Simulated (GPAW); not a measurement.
# KZnF3: what the settings do to the optical spectrum

Settings are changed, step by step, from a base run on KZnF3.

Program: GPAW 26.7.0. Level of theory: DFT, LDA, plane-wave PAW (GPAW data sets), scalar-relativistic, RPA, optical limit. Results are calculated unless marked as measured.

This is a report of a sequence of runs, with most program output left out.

### 1. The structure

It takes space group Pm-3m (No. 221, cubic). The conventional cell has a = 4.050 Å, b = 4.050 Å, c = 4.050 Å, α = 90.00°, β = 90.00°, γ = 90.00°. Nearest to Zn lie 6 F at 2.02 Å. Nearest to K lie 12 F at 2.86 Å. F has 2 Zn at 2.02 Å and 4 K at 2.86 Å nearest. Farther neighbours and most contacts between anions are not listed.

### 2. Ground state

First the ground state: is it a metal or has it a gap?

This step: DFT, LDA, plane-wave PAW (GPAW data sets), scalar-relativistic, ground state (GPAW 26.7.0).

gs.py reads:

```python
from ase import Atoms
from ase.dft.bandgap import bandgap
from gpaw import GPAW, PW, FermiDirac

atoms = Atoms(['Zn', 'K', 'F', 'F', 'F'],
              cell=[[4.050000000000, 0.000000000000, 0.000000000000],
                    [0.000000000000, 4.050000000000, 0.000000000000],
                    [0.000000000000, 0.000000000000, 4.050000000000]],
              scaled_positions=[[0.500000000000, 0.500000000000, 0.500000000000],
                                [0.000000000000, 0.000000000000, 0.000000000000],
                                [0.500000000000, 0.000000000000, 0.500000000000],
                                [0.000000000000, 0.500000000000, 0.500000000000],
                                [0.500000000000, 0.500000000000, 0.000000000000]],
              pbc=[True, True, True])
atoms.calc = GPAW(mode=PW(500), xc='LDA', kpts={'size': (6, 6, 6), 'gamma': True},
                  occupations=FermiDirac(0.05), maxiter=150, txt='gs.txt')
print('energy (eV)', atoms.get_potential_energy())
print('Fermi level (eV)', atoms.calc.get_fermi_level())
print('valence electrons', atoms.calc.get_number_of_electrons())
print('gap (eV)', bandgap(atoms.calc, output=None)[0])
print('direct gap (eV)', bandgap(atoms.calc, direct=True, output=None)[0])
atoms.calc.write('gs.gpw')
```

Run with:

```console
$ OMP_NUM_THREADS=1 python gs.py
```

Wall time 14 s (1 thread of Arm Neoverse V2, shared host); peak memory 0.16 GiB.

Read-outs, printed or worked out from the files:

- energy: -22.94 eV
- Fermi energy: 3.199 eV
- gap on the k-mesh: 3.562 eV
- direct gap on the mesh: 5.389 eV
- electrons: 42

There is a gap, 3.56 eV on this mesh (points off the mesh can give less), so no carriers' term is needed.

### 3. Bands for the response

At the fixed density, many empty bands are solved on the mesh of the response, since the spectrum sums over them.

This step: DFT, LDA, plane-wave PAW (GPAW data sets), scalar-relativistic, bands at fixed density (GPAW 26.7.0).

nscf.py reads:

```python
from ase.dft.bandgap import bandgap
from gpaw import GPAW, FermiDirac

calc = GPAW('gs.gpw').fixed_density(kpts={'size': (8, 8, 8), 'gamma': True}, nbands=51, convergence={'bands': 45},
                                    occupations=FermiDirac(0.001), txt='nscf.txt')
print('gap (eV)', bandgap(calc, output=None)[0])
print('direct gap (eV)', bandgap(calc, direct=True, output=None)[0])
print('top band over the Fermi level (eV)', min(calc.get_eigenvalues(kpt=k)[44] for k in range(len(calc.get_ibz_k_points()))) - calc.get_fermi_level())
calc.write('full.gpw', mode='all')
```

Run with:

```console
$ OMP_NUM_THREADS=1 python nscf.py
```

Run time: 59 s. Hardware: 1 thread; peak memory 0.22 GiB.

### 4. Dielectric function, RPA

Local fields let the induced charge screen the field inside the cell, which as a rule lowers ε, most along directions where the density is uneven.

This step: DFT, LDA, plane-wave PAW (GPAW data sets), scalar-relativistic, RPA, optical limit (GPAW 26.7.0).

df.py reads:

```python
from gpaw.response.df import DielectricFunction

df = DielectricFunction('full.gpw', frequencies={'type': 'nonlinear', 'domega0': 0.03, 'omega2': 8},
                        ecut=50,
                        eta=0.15,
                        nbands=45,
                        txt='df.txt')
for direction in ['x']:
    df.get_dielectric_function(xc='RPA', direction=direction, filename=f'df_{direction}.csv')
```

Run with:

```console
$ OMP_NUM_THREADS=1 python df.py
```

Wall time 9.9 s (1 thread); peak memory 0.32 GiB.

Numbers from this step:

* electronic dielectric constant ε∞, mean over x, y and z (by symmetry where fewer were run): 2.312
* main peak of Im epsilon, first axis: 12.96 eV

The Im ε, E ∥ x has structure finer than the step of the table below, so its rows give means over 0.5 eV, whole bins alone (the curve runs from 0 to 19.9 eV). Peaks (eV: height): 6.71: 1.31, 7.27: 1.79, 10.81: 1.77, 12.92: 1.95, 15.25: 1.73.

Values under the direct gap are tails of Lorentzian lines. Im ε, E ∥ x against photon energy; means over each step:

photon energy (eV), Im ε, E ∥ x and a bar:
```
      0.5       0.00 
      1.0       0.00 
      1.5       0.01 
      2.0       0.01 
      2.5       0.01 
      3.0       0.01 
      3.5       0.02 
      4.0       0.03 
      4.5       0.04 #
      5.0       0.09 #
      5.5       0.36 ######
      6.0       0.75 ############
      6.5       1.14 ###################
      7.0       1.24 ####################
      7.5       1.47 ########################
      8.0       1.34 ######################
      8.5       1.20 ####################
      9.0       1.02 #################
      9.5       1.05 #################
     10.0       1.12 ##################
     10.5       1.48 ########################
     11.0       1.63 ###########################
     11.5       1.24 ####################
     12.0       0.97 ################
     12.5       1.27 #####################
     13.0       1.82 ##############################
     13.5       1.55 #########################
     14.0       1.31 ######################
     14.5       1.36 ######################
     15.0       1.64 ###########################
     15.5       1.67 ###########################
     16.0       1.43 ########################
     16.5       1.38 #######################
     17.0       1.27 #####################
     17.5       1.06 #################
     18.0       0.96 ################
     18.5       0.92 ###############
     19.0       0.86 ##############
     19.5       0.89 ###############
```

### 5. Coarser mesh, 6×6×6

The spectrum is a sum over the zone, so the mesh is the first thing to converge.

This step: DFT, LDA, plane-wave PAW (GPAW data sets), scalar-relativistic, bands at fixed density (GPAW 26.7.0).

nscf.py: that of step 3 with these lines changed.

```diff
@@ -3,3 +3,3 @@
 
-calc = GPAW('gs.gpw').fixed_density(kpts={'size': (8, 8, 8), 'gamma': True}, nbands=51, convergence={'bands': 45},
+calc = GPAW('gs.gpw').fixed_density(kpts={'size': (6, 6, 6), 'gamma': True}, nbands=51, convergence={'bands': 45},
                                     occupations=FermiDirac(0.001), txt='nscf.txt')
```

Run with:

```console
$ OMP_NUM_THREADS=1 python nscf.py
```

The job ended after 37 s (1 thread; peak memory 0.19 GiB).

Against step 3 (now k-mesh 6×6×6), the gap on the k-mesh stays at 3.56 eV.

### 6. Dielectric function on the coarser mesh, 6×6×6

A change of the response mesh tests the sum over the zone.

This step: DFT, LDA, plane-wave PAW (GPAW data sets), scalar-relativistic, RPA, optical limit (GPAW 26.7.0).

df.py is that of step 4.

Run with:

```console
$ OMP_NUM_THREADS=1 python df.py
```

It took 6.9 s on 1 thread; peak memory 0.32 GiB.

The sum runs over mesh points 0.26 Å⁻¹ apart with no interpolation, so peaks are partly noise of the mesh and static values carry its error.

The Im ε has structure finer than the step of the table below, so its rows give means over 0.5 eV, whole bins alone (the curve runs from 0 to 19.9 eV). Peaks (eV: height): base run 6.71: 1.31, 7.27: 1.79, 10.81: 1.77, 12.92: 1.95, 15.25: 1.73; dielectric function on the coarser mesh, 6×6×6 6.02: 1.15, 6.44: 1.15, 7.55: 1.60, 8.39: 1.36, 10.74: 1.78, 12.92: 2.08, 15.15: 1.76.

The runs together. Table of Im ε by photon energy; means over each step:

```csv
photon energy (eV),base run,"dielectric function on the coarser mesh, 6×6×6"
0.5,0.00178,0.00178
1.0,0.00365,0.00365
1.5,0.00571,0.00571
2.0,0.00809,0.00809
2.5,0.0110,0.0110
3.0,0.0148,0.0148
3.5,0.0201,0.0201
4.0,0.0283,0.0283
4.5,0.0437,0.0440
5.0,0.0895,0.0960
5.5,0.364,0.286
6.0,0.747,0.898
6.5,1.14,0.952
7.0,1.24,1.35
7.5,1.47,1.55
8.0,1.34,1.22
8.5,1.20,1.19
9.0,1.02,1.07
9.5,1.05,1.06
10.0,1.12,1.12
10.5,1.48,1.46
11.0,1.63,1.62
11.5,1.24,1.24
12.0,0.966,0.959
12.5,1.27,1.26
13.0,1.82,1.89
13.5,1.55,1.52
14.0,1.31,1.21
14.5,1.36,1.46
15.0,1.64,1.68
15.5,1.67,1.53
16.0,1.43,1.47
16.5,1.38,1.47
17.0,1.27,1.18
17.5,1.06,1.05
18.0,0.959,1.03
18.5,0.921,0.895
19.0,0.862,0.874
19.5,0.887,0.875
```

ε∞ stays at 2.31, in 63 % of the base run's time with the bands' step included (this step alone took 6.9 s, against 9.9 s).

### 7. What came out

| Property | Result |
| --- | --- |
| electronic dielectric constant ε∞, mean over x, y and z (by symmetry where fewer were run) (RPA) | 2.31 |
| main peak of Im epsilon, first axis | 13.0 eV |

What this shows: ε∞ changes by under 1 % in “dielectric function on the coarser mesh, 6×6×6”. On the mesh the gap is 3.56 eV and the least direct gap 5.39 eV, so on this mesh the band edges lie at different points. Excitons and phonon-assisted transitions are missing; LDA gaps are as a rule too small, which pulls the onset down and ε∞ up. The sum runs over mesh points, so small or evenly spaced maxima can still be ripples of the mesh. In this version of GPAW the matrix elements of the optical limit are incomplete, which can lower ε − 1 by up to a tenth where first-row anions or d states rule, and shift it by more in d metals.

[Machine, clock and banner lines and Python warnings are left out of the logs.]

[Logs are printed without paths, hosts, clocks, repeated set-up lines and the standing remarks that a program may print on its own settings, such as how far it seeks lower states.]

[Hosts, paths, dates, database ids (printed as entryN), source tags and the programs' standing remarks are cut or masked in the printed files.]
